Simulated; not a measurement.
**GaP (F-43m): modes against uniaxial strain along [110]**

Aim: how do the optical modes of GaP (F-43m) shift and split under this strain?

Program: an electronic-structure code. Level of theory: DFT PBE, scalar-relativistic, plane waves, PAW; PAW set soft_1. Results are calculated unless marked as measured.

## 1. The starting structure

The structure is cubic, space group F-43m (No. 216). The conventional cell has a = 5.451 Å, b = 5.451 Å, c = 5.451 Å, α = 90.00°, β = 90.00°, γ = 90.00°. P has 4 Ga at 2.36 Å nearest. Nearest to Ga lie 4 P at 2.36 Å. Farther neighbours are not listed.

## 2. Bringing the structure to rest

Harmonic phonons are second derivatives at a point where the forces vanish, and they are wanted at zero stress, so atoms and cell are relaxed first.

Input file input.yaml:

```yaml
crystal:
  lattice:
    - [0.0, 2.72525, 2.72525]
    - [2.72525, 0.0, 2.72525]
    - [2.72525, 2.72525, 0.0]
  atoms:
    - { symbol: P, position: [0.75, 0.75, 0.75] }
    - { symbol: Ga, position: [0.0, 0.0, 0.0] }
kpoints:
  mp_grid: { grid: [8, 8, 8] }
hamiltonian:
  xc: pbe
  pseudopotentials: { kind: paw, paw: { folder: soft_1 } }
scf:
  occupations: { method: gaussian, width: 0.02 }
output:
  forces: true
  stress: true
  eigenvalues: true
  write_density: true
  write_potential: true
  elf: true
  volumetric_format: npy
relax:
  adjacent_minimum: "off"
  f_tol: 0.005
  max_steps: 80
  cell: { stress_tol: 0.05 }
```

Run with:

```console
$ dft run input.yaml --threads 4 --pin off --max-ram 10240MiB --backend cpu --events-out ev --progress --plain --runs-dir out
```

Numbers of over 12 decimals in the logs are rounded to 6 here.

The log of the run:

```text
Engine: dft, aarch64-unknown-linux-gnu
Pseudopotentials: kind: paw
Pseudopotential: P, paw, valence charge 5, recommended cutoff 420 eV (normal), soft_1/P.paw
Pseudopotential: Ga, paw, valence charge 13, recommended cutoff 420 eV (normal), soft_1/Ga.paw
Functional definition: PBE
  parameter kappa = 0.804
  parameter beta = 0.066725
  exchange = pbe_x(kappa = kappa, mu = beta*pi^2/3)
  correlation = pbe_c(beta = beta)
Crystal: 2 atoms, lattice volume = 40.481 Å³
Basis set: ecut = 420 eV, 749 PW (Γ), exchange–correlation on 54×54×54 points (8 copies of the dense FFT grid, shifted against one another)
Bands: 13, of which v1, the nominal top of the filled ones, is band 9 counted from 1 (8 counted from 0)
Symmetry: 24 space group operations
Space group: F-43m (ITA 216), of the structure as read, at distance tolerance 3.4e-5 Å
k-points: 29 of 512 (time reversal used)
Non-local potential: P, projectors of the file, l = 0: 2, l = 1: 2, l = 2: 1
Non-local potential: Ga, projectors of the file, l = 0: 2, l = 1: 2, l = 2: 3, l = 3: 1
PAW form: soft (Blöchl's): semilocal exchange-correlation on the pseudo side does not see the compensation charge
PAW one-centre angular grid: P, 110 points (default); XC on 64 Gauss nodes
PAW one-centre angular grid: Ga, 590 points (default); XC on 64 Gauss nodes
Initial density: superposition of atomic densities (chi_scale 0.1, normalization cell, long waves kept (reshape's long-wave potential 0.00 eV rms))
Initial wavefunctions: pseudopotential atomic-orbital guess
Functional: x = pbe(κ = 0.804, μ = 0.219515), c = pbe(β = 0.066725)
SCF iter   1: F=—  HF=-4539.700814 eV  |F-HF|=—  |Δ(HF+E_count)|=         —  Δρ=4.64e-2  dr2=7.02e-1  ethr=3.10e-3  ⟨swp⟩=6.3  Hψ=2614  notcnv=0
preconditioner: auto → none  [insulator: Δε(μ)=1.933 eV  Ē_g=15.339 eV  σ=0.020 eV  W_gap=1.00  n_scr=14 (ndim 8)  ℏωp=24.8 eV  f_vac=0.000  D(μ)=0.00/eV (n_scr^D=0)  ε∞_Penn≈3.6]
SCF iter   2: F=—  HF=-4539.559817 eV  |F-HF|=—  |Δ(HF+E_count)|=   1.41e-1  Δρ=2.17e-2  dr2=1.03e-1  ethr=3.10e-3  ⟨swp⟩=2.2  Hψ=763  notcnv=0
SCF iter   3: F=—  HF=-4539.556476 eV  |F-HF|=—  |Δ(HF+E_count)|=   3.34e-3  Δρ=5.67e-3  dr2=1.24e-2  ethr=5.70e-4  ⟨swp⟩=3.0  Hψ=755  notcnv=0
SCF iter   4: F=—  HF=-4539.553279 eV  |F-HF|=—  |Δ(HF+E_count)|=   3.20e-3  Δρ=2.21e-3  dr2=8.03e-4  ethr=6.91e-5  ⟨swp⟩=2.7  Hψ=782  notcnv=0
SCF iter   5: F=—  HF=-4539.552873 eV  |F-HF|=—  |Δ(HF+E_count)|=   4.06e-4  Δρ=4.58e-4  dr2=3.42e-5  ethr=4.46e-6  ⟨swp⟩=2.0  Hψ=748  notcnv=0
SCF iter   6: F=—  HF=-4539.552887 eV  |F-HF|=—  |Δ(HF+E_count)|=   1.42e-5  Δρ=4.03e-5  dr2=2.95e-7  ethr=1.90e-7  ⟨swp⟩=2.7  Hψ=605  notcnv=0
SCF iter   7: F=-4539.552887 eV  HF=-4539.552887 eV  |F-HF|=1.67e-8  |Δ(HF+E_count)|=   8.55e-8  Δρ=5.34e-6  dr2=8.82e-9  ethr=5.56e-10  ⟨swp⟩=11.0  Hψ=3000  notcnv=0
SCF 1 converged in 7 iterations: F = -4539.552887 eV  dr2 = 8.82e-9
  greatest PAW one-centre occupation: 0.994 electrons in one spin orbital (limit 2), on the Ga atom at site 1 (counted from 0), in its partial waves of l = 2
relax step   1: F+E_penalty+E_count = -4539.55288699 eV  Δ(F+E_penalty+E_count) = +0.000e0 eV  max|allowed force component| = 1.399e-16 eV/Å  Δτ_max = 0.0000 Å  P = +2.528 GPa  Ω = 40.481 Å³  (7 SCF iters, dr2 threshold 1.00e-7 eV, accepted)
Crystal: 2 atoms, lattice volume = 41.340 Å³
Basis set: ecut = 420 eV, 869 PW (Γ), exchange–correlation on 54×54×54 points (8 copies of the dense FFT grid, shifted against one another)
Initial density: handed on by an earlier stage of this run
Initial wavefunctions: those handed on with the density
iter 1 solved again at ethr=3.11e-6 eV; its pass at ethr=3.10e-3 eV (dr2=5.59e-4 eV) is discarded
SCF iter   1: F=—  HF=-4539.561560 eV  |F-HF|=—  |Δ(HF+E_count)|=         —  Δρ=1.05e-3  dr2=6.25e-4  ethr=3.11e-6  ⟨swp⟩=2.0  Hψ=2832  notcnv=0
preconditioner: auto → none  [insulator: Δε(μ)=1.604 eV  Ē_g=15.413 eV  σ=0.020 eV  W_gap=1.00  n_scr=14 (ndim 8)  ℏωp=24.5 eV  f_vac=0.013  D(μ)=0.00/eV (n_scr^D=0)  ε∞_Penn≈3.5]
SCF iter   2: F=—  HF=-4539.561460 eV  |F-HF|=—  |Δ(HF+E_count)|=   1.00e-4  Δρ=4.11e-4  dr2=7.23e-5  ethr=3.11e-6  ⟨swp⟩=2.0  Hψ=476  notcnv=0
SCF iter   3: F=—  HF=-4539.561467 eV  |F-HF|=—  |Δ(HF+E_count)|=   6.93e-6  Δρ=1.28e-4  dr2=6.97e-6  ethr=4.02e-7  ⟨swp⟩=2.6  Hψ=568  notcnv=0
SCF iter   4: F=—  HF=-4539.561469 eV  |F-HF|=—  |Δ(HF+E_count)|=   2.41e-6  Δρ=4.34e-5  dr2=5.23e-7  ethr=3.87e-8  ⟨swp⟩=2.0  Hψ=638  notcnv=0
SCF iter   5: F=-4539.561469 eV  HF=-4539.561469 eV  |F-HF|=8.36e-8  |Δ(HF+E_count)|=   6.78e-8  Δρ=1.50e-5  dr2=6.29e-8  ethr=1.11e-9  ⟨swp⟩=11.5  Hψ=3196  notcnv=0
SCF 2 converged in 5 iterations: F = -4539.561469 eV  dr2 = 6.29e-8
relax step   2: F+E_penalty+E_count = -4539.56146938 eV  Δ(F+E_penalty+E_count) = -8.582e-3 eV  max|allowed force component| = 5.378e-17 eV/Å  Δτ_max = 0.0000 Å  P = +0.760 GPa  Ω = 41.340 Å³  energy of the carried Pulay correction = -1.458e-4 eV  (5 SCF iters, dr2 threshold 2.00e-7 eV, accepted)
Crystal: 2 atoms, lattice volume = 41.721 Å³
iter 1 solved again at ethr=5.87e-7 eV; its pass at ethr=3.10e-3 eV (dr2=1.06e-4 eV) is discarded
SCF iter   1: F=—  HF=-4539.562367 eV  |F-HF|=—  |Δ(HF+E_count)|=         —  Δρ=4.53e-4  dr2=1.17e-4  ethr=5.87e-7  ⟨swp⟩=2.7  Hψ=2758  notcnv=0
preconditioner: auto → none  [insulator: Δε(μ)=1.581 eV  Ē_g=15.376 eV  σ=0.020 eV  W_gap=1.00  n_scr=14 (ndim 8)  ℏωp=24.4 eV  f_vac=0.011  D(μ)=0.00/eV (n_scr^D=0)  ε∞_Penn≈3.5]
SCF iter   2: F=—  HF=-4539.562345 eV  |F-HF|=—  |Δ(HF+E_count)|=   2.20e-5  Δρ=1.80e-4  dr2=1.39e-5  ethr=5.87e-7  ⟨swp⟩=2.0  Hψ=476  notcnv=0
SCF iter   3: F=—  HF=-4539.562348 eV  |F-HF|=—  |Δ(HF+E_count)|=   3.20e-6  Δρ=5.51e-5  dr2=1.33e-6  ethr=7.73e-8  ⟨swp⟩=2.4  Hψ=533  notcnv=0
SCF iter   4: F=-4539.562348 eV  HF=-4539.562349 eV  |F-HF|=9.69e-8  |Δ(HF+E_count)|=   6.20e-7  Δρ=1.75e-5  dr2=8.69e-8  ethr=1.11e-9  ⟨swp⟩=12.1  Hψ=3270  notcnv=0
SCF 3 converged in 4 iterations: F = -4539.562348 eV  dr2 = 8.69e-8
relax step   3: F+E_penalty+E_count = -4539.56234841 eV  Δ(F+E_penalty+E_count) = -8.790e-4 eV  max|allowed force component| = 4.510e-17 eV/Å  Δτ_max = 0.0000 Å  P = +0.039 GPa  Ω = 41.721 Å³  energy of the carried Pulay correction = -2.094e-4 eV  (4 SCF iters, dr2 threshold 2.00e-7 eV, accepted)
Initial wavefunctions: pseudopotential atomic-orbital guess (no wavefunctions were taken with the density)
iter 1 solved again at ethr=1.24e-6 eV; its pass at ethr=3.10e-3 eV (dr2=2.24e-4 eV) is discarded
SCF iter   1: F=—  HF=-4539.561802 eV  |F-HF|=—  |Δ(HF+E_count)|=         —  Δρ=2.83e-4  dr2=7.97e-7  ethr=1.24e-6  ⟨swp⟩=2.8  Hψ=3583  notcnv=0
eigensolver tolerance schedule: the retry pair's looser diagonalisation over-reported the residual by 279.95 of it (diagonalisation noise at 0.13 of the residual, at the tolerance the schedule requests for it); recorded, not acted on — ethr = c·dr2/N_el stays at c = 1.0e-1
preconditioner: auto → none  [insulator: Δε(μ)=1.582 eV  Ē_g=15.378 eV  σ=0.020 eV  W_gap=1.00  n_scr=14 (ndim 8)  ℏωp=24.4 eV  f_vac=0.011  D(μ)=0.00/eV (n_scr^D=0)  ε∞_Penn≈3.5]
SCF iter   2: F=—  HF=-4539.562372 eV  |F-HF|=—  |Δ(HF+E_count)|=   5.70e-4  Δρ=1.46e-4  dr2=4.53e-7  ethr=4.43e-9  ⟨swp⟩=2.5  Hψ=658  notcnv=0
SCF iter   3: F=—  HF=-4539.562530 eV  |F-HF|=—  |Δ(HF+E_count)|=   1.58e-4  Δρ=5.25e-5  dr2=5.39e-8  ethr=2.52e-9  ⟨swp⟩=2.0  Hψ=617  notcnv=0
SCF iter   4: F=—  HF=-4539.562554 eV  |F-HF|=—  |Δ(HF+E_count)|=   2.42e-5  Δρ=3.29e-6  dr2=1.28e-9  ethr=2.99e-10  ⟨swp⟩=2.0  Hψ=638  notcnv=0
SCF iter   5: F=—  HF=-4539.562554 eV  |F-HF|=—  |Δ(HF+E_count)|=   6.85e-8  Δρ=4.48e-7  dr2=6.80e-11  ethr=7.14e-12  ⟨swp⟩=2.0  Hψ=630  notcnv=0
SCF iter   6: F=-4539.562554 eV  HF=-4539.562554 eV  |F-HF|=1.23e-10  |Δ(HF+E_count)|=  1.24e-10  Δρ=1.80e-7  dr2=9.47e-12  ethr=1.00e-12  ⟨swp⟩=7.2  Hψ=1860  notcnv=0
SCF 4 converged in 6 iterations: F = -4539.562554 eV  dr2 = 9.47e-12
relax step   4: F+E_penalty+E_count = -4539.56255431 eV  Δ(F+E_penalty+E_count) = -2.059e-4 eV  max|allowed force component| = 6.303e-17 eV/Å  Δτ_max = 0.0000 Å  P = +0.039 GPa  Ω = 41.721 Å³  stress off target by 3.93e-2 GPa  SCF on the basis re-selected at this cell (its energy is not comparable with the rows above)  (6 SCF iters)
basis re-selected at this cell: Δ(F+E_penalty+E_count) = -2.059e-4 eV, ΔP = +0.000 GPa vs the last step (what re-selecting the basis moved, of the pressure what is left beyond the Pulay correction that the steps carried, after the strain that the cell walked since its last selection, with what the two solves' SCF thresholds leave and, on support functions, any second-order correction that the steps lacked; it is no m [...]
SCF converged after 6 iterations
Free energy (F): -4539.562554 eV
Harris-Foulkes:  -4539.562554 eV  (|F-HF|=1.23e-10)
Internal energy: -4539.562554 eV  (E = F + TS)
E sigma→0 (E₀):  -4539.562554 eV
Fermi energy:    7.489109 eV
--- Per-component energies (eV) ---
  E_band       = -63.934520
  E_kinetic    = 179.906204
  E_local      = -1695.860175  (includes V_loc(G=0)·N_el)
  E_nonlocal   = -60.228231
  E_hartree    = 1022.272569
  E_xc         = -135.916168
  E_vxc        = -116.597841  (∫ρ·V_xc dr)
  E_paw        = -2550.224697  (= ΣΔE_a)
  E_vpaw       = -415.699399  (= ΣTr[D̂ρ^β])
  E_aug_tail   = -0.000248  (compensation charges beyond the density's cutoff)
  E_ewald      = -1299.511809
  E_smearing   = -0.000000  (= −TS)
  E_closure    = 0.000000  (closes the sum)
  Σ components = -4539.562554   (vs F -4539.562554, Δ=0.00e0)
--- Forces (eV/Å), atoms counted from 1 ---
  atom   1  P      0.00000000    -0.00000000    -0.00000000
  atom   2  Ga    -0.00000000    -0.00000000    -0.00000000
  max |Σ_I F_I| component: 1.14e-16 eV/Å
--- Stress (GPa, compression-positive) ---
        0.039301       0.000000       0.000000
        0.000000       0.039301       0.000000
        0.000000       0.000000       0.039301
  P = ⅓ Tr σ = 0.0393 GPa (0.393 kbar)
--- Band table (eV; the first three rows and the last of 29) ---
  k-point 0: bands = [... 5 lower, -5.5706, 6.6981, 6.6981, 6.6981, 8.2799, 10.5906, 10.5906, 10.5906]
  k-point 1: bands = [... 5 lower, -5.3760, 5.0737, 6.4793, 6.4793, 8.9831, 10.9267, 10.9267, 11.1017]
  k-point 2: bands = [... 5 lower, -4.8252, 2.8889, 6.0637, 6.0637, 8.7509, 11.4228, 11.4228, 12.8929]
  k-point 28: bands = [... 5 lower, -2.6606, 0.2806, 3.2642, 3.4218, 11.3924, 11.4301, 12.7121, 12.8497]
--- Relaxed structure (3 steps of the walk, 3 accepted, 1 SCFs on fresh bases) ---
  F+E_penalty+E_count = -4539.56255431 eV   max|allowed force component| = 6.303e-17 eV/Å   (the final SCF, on the basis selected at the relaxed cell)
  cell:  # Å, volume = 41.7206 Å³
    - [0, 2.752792, 2.752792]
    - [2.752792, 0, 2.752792]
    - [2.752792, 2.752792, 0]
  atoms:
    - { symbol: P, position: [0.750000, 0.750000, 0.750000] }
    - { symbol: Ga, position: [0, 0, 0] }
```

Run time: 2.5 s. Hardware: 4 threads of Arm Neoverse V1, shared host; peak memory 0.33 GiB; 8.8 s of CPU time.

The steps of the relaxation:

| step | energy less that of the first step (eV) | largest force component (eV/Å) | pressure (GPa) | volume (Å³) |
| --- | --- | --- | --- | --- |
| 1 | 0.0000 | 0.0000 | 2.53 | 40.48 |
| 2 | -0.0086 | 0.0000 | 0.76 | 41.34 |
| 3 | -0.0095 | 0.0000 | 0.04 | 41.72 |
| 4* | -0.0097 | 0.0000 | 0.04 | 41.72 |

Relaxation steps marked * repeat the geometry before them on a plane-wave basis chosen anew for their cell, so energy and pressure can jump there.

Forces are held to the 24 operations that the run works with; a distortion that breaks them can't arise in this run.

| conventional cell, symmetrised | before | after | change |
| --- | --- | --- | --- |
| a (Å) | 5.451 | 5.506 | +1.0 % |
| b (Å) | 5.451 | 5.506 | +1.0 % |
| c (Å) | 5.451 | 5.506 | +1.0 % |
| volume (Å³/atom) | 20.24 | 20.86 | +3.1 % |

Final coordinates:

```xyz
2
Lattice="0.0000 2.7528 2.7528 2.7528 0.0000 2.7528 2.7528 2.7528 0.0000" Properties=species:S:1:pos:R:3 pbc="T T T"
P     4.1292    4.1292    4.1292
Ga    0.0000    0.0000    0.0000
```

This step gave:

```yaml
pressure: 0.03930 GPa
gap_on_the_k_mesh: 1.582 eV
volume_per_atom: 20.86 Å³
```

Electrostatic potential energy in the ac plane of a cell with a along [110], b along [-110] and c along [001] of the cube at fractional y = 0.000, with atoms of P and Ga within 0.2 Å of it. With pseudopotentials it is smooth inside the atoms' cores, unlike the true potential.

Ten even steps from '0' (-41 eV) to '9' (29 eV), each cell a mean:
```
9856777656998567776569
7556777765675567777656
5667777766556677777665
6777777777667777777776
7777777777777777777777
7777777777777777777777
7777777777777777777777
7777766777777777667777
7776555677777765556777
7765211467777652114677
7764000256777640002567
6664000256666640002566
5565211465555652114655
8756555655887565556558
9956666657999566666579
```
Columns run along a (7.8 Å; values clipped at the 3rd and 97th percentile), rows up along c (5.5 Å), edges of the conventional cell, whose origin can differ from the input's. Atoms in or near the plane, at fractional coordinates: P at (0.75, 0.25), P at (0.25, 0.25), Ga at (0.50, 0.00), Ga at (0.00, 0.00).

ELF in the ac plane of a cell with a along [110], b along [-110] and c along [001] of the cube at fractional y = 0.000, with atoms of P and Ga within 0.2 Å of it. It is the smooth field of the valence electrons, not physical close to the nuclei.

Ten even steps from '0' (0.01) to '9' (0.88), each cell a mean:
```
0123333321001233333210
1222100122112221001221
2221000012222210000122
2210000001222100000012
1000000000110000000001
0000000000000000000000
0000222100000002221000
0013566420000135664200
0136888742001368887420
0257756764102577567641
2478301686224783016862
2589502897325895028973
2379857995223798579952
0148989962101489899621
1025777631010257776310
```
Columns run along a (7.8 Å), rows up along c (5.5 Å), edges of the conventional cell, whose origin can differ from the input's. Atoms in or near the plane, at fractional coordinates: P at (0.75, 0.25), P at (0.25, 0.25), Ga at (0.50, 0.00), Ga at (0.00, 0.00).

Valence density in the ac plane of a cell with a along [110], b along [-110] and c along [001] of the cube at fractional y = 0.000, with atoms of P and Ga within 0.2 Å of it. It is the smooth field of the valence electrons, not physical close to the nuclei.

Ten steps, logarithmic in the rise over the least value, from '_' (0 e/Å³) to '@' (35 e/Å³), each cell a mean:
```
%%++::__________..--##%%++::__________..--##
==::..____________..--==::..____________..--
....________________......________________..
____________________________________________
____________________________________________
____________________________________________
____________________________________________
____________________________________________
________........______________........______
______..::::::....__________..::::::....____
____..::......::..________..::......::..____
__....::::__..::....____....::::__..::....__
::....::::::::::::..::::....::::::::::::..::
**==::............::++**==::............::++
@@**::............==%%@@**::............==%%
```
Columns run along a (7.8 Å), rows up along c (5.5 Å), edges of the conventional cell, whose origin can differ from the input's. Atoms in or near the plane, at fractional coordinates: P at (0.75, 0.25), P at (0.25, 0.25), Ga at (0.50, 0.00), Ga at (0.00, 0.00).

In this step the volume went from 20.24 to 20.86 Å³/atom.

## 3. Tight relaxation

A first tight relaxation and response on 8×8×8 k points, not shown, drew a warning on the mesh, so the tight relaxation is repeated on 12×12×12 points.

Input file input.yaml:

```yaml
crystal:
  lattice:
    - [0.0, 2.7532599356, 2.7532599356]
    - [2.7532599356, 0.0, 2.7532599356]
    - [2.7532599356, 2.7532599356, 0.0]
  atoms:
    - { symbol: P, position: [0.75, 0.75, 0.75] }
    - { symbol: Ga, position: [0.0, 0.0, 0.0] }
kpoints:
  mp_grid: { grid: [12, 12, 12] }
hamiltonian:
  xc: pbe
  pseudopotentials: { kind: paw, paw: { folder: soft_1 } }
scf:
  occupations: { method: fixed }
output:
  forces: true
  stress: true
  eigenvalues: true
relax:
  adjacent_minimum: "off"
  f_tol: 0.001
  max_steps: 60
  cell: { stress_tol: 0.01 }
```

The log of the run:

```text
[...]
Crystal: 2 atoms, lattice volume = 41.742 Å³
Basis set: ecut = 420 eV, 869 PW (Γ), exchange–correlation on 54×54×54 points (8 copies of the dense FFT grid, shifted against one another)
Bands: 13, of which v1, the nominal top of the filled ones, is band 9 counted from 1 (8 counted from 0)
Symmetry: 24 space group operations
[...]
k-points: 72 of 1728 (time reversal used)
[...]
k-point 71: bands = [... 5 lower, -2.6672, 0.2760, 3.2593, 3.4170, 11.3851, 11.4205, 12.7038, 12.8426]
--- Relaxed structure (1 steps of the walk, 1 accepted, 1 SCFs on fresh bases) ---
[...]
cell:  # Å, volume = 41.7418 Å³
    - [0.0, 2.7532599356, 2.7532599356]
    - [2.7532599356, 0.0, 2.7532599356]
    - [2.7532599356, 2.7532599356, 0.0]
  atoms:
    - { symbol: P, position: [0.750000, 0.750000, 0.750000] }
    - { symbol: Ga, position: [0.0, 0.0, 0.0] }
[key lines of the parts left out:]
SCF converged after 7 iterations
Free energy (F): -4539.564940 eV
Fermi energy:    6.690326 eV
P = ⅓ Tr σ = 0.0065 GPa (0.065 kbar)
```

It took 2.8 s on 4 threads; peak memory 0.36 GiB.

Little changed from the start: no atom moved by 0.005 Å and no cell edge by 0.1 %.

This step gave:

```
pressure          : 0.006546 GPa
gap on the k-mesh : 1.578 eV
volume per atom   : 20.87 Å³
```

The forces vanish by symmetry and the pressure is 0.007 GPa, within the tolerances set. The cell now holds 20.87 Å³/atom.

[end of part 1 of 3]

[Logs are printed without paths, hosts, clocks, repeated set-up lines and the standing remarks that a program may print on its own settings, such as how far it seeks lower states.]

[Hosts, paths, dates, database ids (printed as entryN), source tags and the programs' standing remarks are cut or masked in the printed files.]
